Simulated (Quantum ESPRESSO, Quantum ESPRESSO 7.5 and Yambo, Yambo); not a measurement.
**CaF2 (Fluorite): G0W0 on several meshes in Yambo**

Aim: the GW shift of CaF2 (Fluorite) against the k mesh.

Main program and level: Quantum ESPRESSO 7.5 and Yambo 5.3.0; PBE and many-body steps on it, plane waves.

Report form: the programs' logs are mostly left out.

### 1. Set-up

It takes space group Fm-3m (No. 225, cubic). The conventional cell has a = 5.462 Å, b = 5.462 Å, c = 5.462 Å, α = 90.00°, β = 90.00°, γ = 90.00°. Nearest to Ca lie 8 F at 2.37 Å. F has 4 Ca at 2.37 Å nearest. Farther neighbours and most contacts between anions are not listed.

The cell and positions come from the Crystallography Open Database and are kept as given unless a step says otherwise.

### 2. Empty states on the mesh, 4×4×4 mesh, 492 bands

This step: Quantum ESPRESSO 7.5; DFT, PBE, plane waves, norm-conserving pseudopotentials.

The sums over transitions need many empty states on a uniform mesh; this step solves for them.

Contents of pw.in:

```
&control
  calculation = 'nscf'
  prefix = 'x'
  outdir = 'o'
  pseudo_dir = 'pseudo'
/
&system
  ibrav = 0
  nat = 3
  ntyp = 2
  ecutwfc = 72.0
  nbnd = 492
  force_symmorphic = .true.
/
&electrons
  conv_thr = 1e-9
  electron_maxstep = 80
  diago_full_acc = .true.
  diago_thr_init = 5e-6
/
ATOMIC_SPECIES
  Ca 40.078 Ca.upf
  F 18.998 F.upf
CELL_PARAMETERS angstrom
  0.0000000000 2.7310000000 2.7310000000
  2.7310000000 0.0000000000 2.7310000000
  2.7310000000 2.7310000000 -0.0000000000
ATOMIC_POSITIONS crystal
  Ca 0.0000000000 0.0000000000 0.0000000000
  F 0.2500000000 0.2500000000 0.2500000000
  F 0.7500000000 0.7500000000 0.7500000000
K_POINTS automatic
  4 4 4 0 0 0
```

The run is started by

```console
$ OMP_NUM_THREADS=1 mpirun -n 4 pw.x -nk 4 -in pw.in > pw.out
```

Wall time 67 s (4 MPI ranks of Arm Neoverse V1, shared host); peak memory 0.79 GiB; 4.5 min of CPU time.

Numbers from this step:

```
gap                                                           : 7.332 eV
k of the valence top                                          : 0, -0.5, -0.5
k of the conduction bottom                                    : 0, 0, 0
least direct gap                                              : 7.585 eV
k points computed                                             : 8
lowest point of the top converged band, above the valence top : 290.0089 eV
```

On this mesh the gap is 7.332 eV.

The density comes from a self-consistent run that is not shown.

### 3. Conversion and set-up

This step: Yambo 5.3.0; conversion and set-up on PBE, plane waves, norm-conserving pseudopotentials.

The states are converted to the many-body program's format and the q mesh is built.

The run is started by

```console
$ (cd o/x.save; p2y > p2y.log; mv SAVE ../..); yambo > setup.log
```

### 4. 4×4×4

Now the one-shot GW correction: screening in the RPA, then the self-energy of the levels asked for.

This step: G0W0 on PBE, plane waves, norm-conserving pseudopotentials.

Contents of gw2.in:

```
HF_and_locXC
gw0
dyson
ppa
em1d
rim_cut
RandQpts= 1000000
RandGvec= 1 RL
EXXRLvcs= 72 Ry
VXCRLvcs= 288 Ry
Chimod= "HARTREE"
% BndsRnXp
 1 | 208 |
%
NGsBlkXp= 17 Ry
% LongDrXp
 1 | 1 | 1 |
%
% GbndRnge
 1 | 208 |
%
DysSolver= "n"
ExtendOut
PPAPntXp= 27.21138 eV
% QPkrange
 7 | 7 | 11 | 14 |
 1 | 1 | 11 | 14 |
%
```

The run is started by

```console
$ OMP_NUM_THREADS=1 mpirun -n 4 yambo -F gw2.in -J gw2 -C gw2 > gw2.log
```

Numbers from this step:

```yaml
g0w0_gap_on_the_points_computed: 10.36 eV
starting_gap_on_the_mesh: 7.332 eV
k_of_the_valence_top: 0, -0.5, -0.5
k_of_the_conduction_bottom: 0, 0, 0
least_direct_g0w0_gap_on_the_computed_points: 10.68 eV
z_at_the_valence_top: 0.8117
z_at_the_conduction_bottom: 0.8895
```

The gap on the mesh goes from 7.33 eV to 10.36 eV, a correction of +3.03 eV.

### 5. Empty states on the mesh, 2×2×2 mesh, 208 bands

This step: Quantum ESPRESSO 7.5; DFT, PBE, plane waves, norm-conserving pseudopotentials.

pw.in, as its differences from that of step 2:

```diff
@@ -11,3 +11,3 @@
   ecutwfc = 72.0
-  nbnd = 492
+  nbnd = 208
   force_symmorphic = .true.
@@ -32,2 +32,2 @@
 K_POINTS automatic
-  4 4 4 0 0 0
+  2 2 2 0 0 0
```

The run is started by

```console
$ OMP_NUM_THREADS=1 mpirun -n 4 pw.x -nk 4 -in pw.in > pw.out
```

The job ended after 7.3 s (4 MPI ranks; peak memory 0.34 GiB).

This step gave:

- gap: 7.332 eV
- k of the valence top: 0, -0.5, -0.5
- k of the conduction bottom: 0, 0, 0
- least direct gap: 7.585 eV
- k points computed: 3
- lowest point of the top converged band, above the valence top: 156.4999 eV

On this mesh the gap is 7.332 eV.

### 6. Conversion and set-up

This step: Yambo 5.3.0; conversion and set-up on PBE, plane waves, norm-conserving pseudopotentials.

The run is started by

```console
$ (cd o/x.save; p2y > p2y.log; mv SAVE ../..); yambo > setup.log
```

### 7. 2×2×2

This step: G0W0 on PBE, plane waves, norm-conserving pseudopotentials.

gw11.in, as its differences from gw2.in of step 4:

```diff
@@ -25,3 +25,3 @@
 % QPkrange
- 7 | 7 | 11 | 14 |
+ 3 | 3 | 11 | 14 |
  1 | 1 | 11 | 14 |
```

The run is started by

```console
$ OMP_NUM_THREADS=1 mpirun -n 4 yambo -F gw11.in -J gw11 -C gw11 > gw11.log
```

This step gave:

- G0W0 gap on the points computed: 10.24 eV
- starting gap on the mesh: 7.332 eV
- k of the valence top: 0, -0.5, -0.5
- k of the conduction bottom: 0, 0, 0
- least direct G0W0 gap on the computed points: 10.57 eV
- Z at the valence top: 0.8158
- Z at the conduction bottom: 0.8897

Against G0W0 in Yambo (4×4×4 mesh, 208 bands, screening to 231.3 eV, Godby-Needs plasmon pole), the gap moves by −0.121 eV.

### 8. Empty states on the mesh, 6×6×6 mesh, 208 bands

This step: Quantum ESPRESSO 7.5; DFT, PBE, plane waves, norm-conserving pseudopotentials.

pw.in, as its differences from that of step 5:

```diff
@@ -32,2 +32,2 @@
 K_POINTS automatic
-  2 2 2 0 0 0
+  6 6 6 0 0 0
```

The run is started by

```console
$ OMP_NUM_THREADS=1 mpirun -n 4 pw.x -nk 4 -in pw.in > pw.out
```

Elapsed: 27 s, on 4 MPI ranks; peak memory 0.4 GiB; 1.8 min of CPU time.

Numbers from this step:

```yaml
gap: 7.332 eV
k_of_the_valence_top: 0, -0.5, -0.5
k_of_the_conduction_bottom: 0, 0, 0
least_direct_gap: 7.585 eV
k_points_computed: 16
lowest_point_of_the_top_converged_band_above_the_valence_top: 156.4999 eV
```

On this mesh the gap is 7.332 eV.

### 9. Conversion and set-up

This step: Yambo 5.3.0; conversion and set-up on PBE, plane waves, norm-conserving pseudopotentials.

The run is started by

```console
$ (cd o/x.save; p2y > p2y.log; mv SAVE ../..); yambo > setup.log
```

### 10. 6×6×6

This step: G0W0 on PBE, plane waves, norm-conserving pseudopotentials.

gw12.in, as its differences from gw11.in of step 7:

```diff
@@ -25,3 +25,3 @@
 % QPkrange
- 3 | 3 | 11 | 14 |
+ 13 | 13 | 11 | 14 |
  1 | 1 | 11 | 14 |
```

The run is started by

```console
$ OMP_NUM_THREADS=1 mpirun -n 4 yambo -F gw12.in -J gw12 -C gw12 > gw12.log
```

This step gave:

```yaml
g0w0_gap_on_the_points_computed: 10.38 eV
starting_gap_on_the_mesh: 7.332 eV
k_of_the_valence_top: 0, -0.5, -0.5
k_of_the_conduction_bottom: 0, 0, 0
least_direct_g0w0_gap_on_the_computed_points: 10.70 eV
```

Against G0W0 in Yambo (4×4×4 mesh, 208 bands, screening to 231.3 eV, Godby-Needs plasmon pole), the gap moves by +0.016 eV.

### 11. The runs together

```
  run   mesh  bands  screening cutoff (eV)  DFT gap (eV)  gap on the mesh (eV)  direct (eV)
4×4×4  4×4×4    208                  231.3         7.332                10.362       10.681
2×2×2  2×2×2    208                  231.3         7.332                10.241       10.569
6×6×6  6×6×6    208                  231.3         7.332                10.378       10.697
```

### 12. What came out

```yaml
4x4x4: 10.362 eV
2x2x2: 10.241 eV
6x6x6: 10.378 eV
known_limits: not at the basis limit; coarse k mesh
```

What this shows: 2×2×2: −0.121 eV against 4×4×4. 6×6×6: +0.016 eV against 4×4×4. Bands and cutoff are finite, so the gap is not at the basis limit. The miss can reach some tenths of an eV and take either sign; the mesh is an error of its own. In the G0W0 runs levels were corrected at 2 k points alone, so a gap called «on the mesh» is the least over those, and an edge elsewhere would be missed. The 4×4×4 mesh is coarse for this cell, which bears on the long-range parts of exchange and screening.

[Paths, hosts, dates, memory and timing lines, banners, echoed tables and standing remarks are left out of the program output.]

[Logs are printed without paths, hosts, clocks, repeated set-up lines and the standing remarks that a program may print on its own settings, such as how far it seeks lower states.]

[Runs of the session that timed out or met a known fault of the program may be left out.]

[Hosts, paths, dates, database ids (printed as entryN), source tags and the programs' standing remarks are cut or masked in the printed files.]
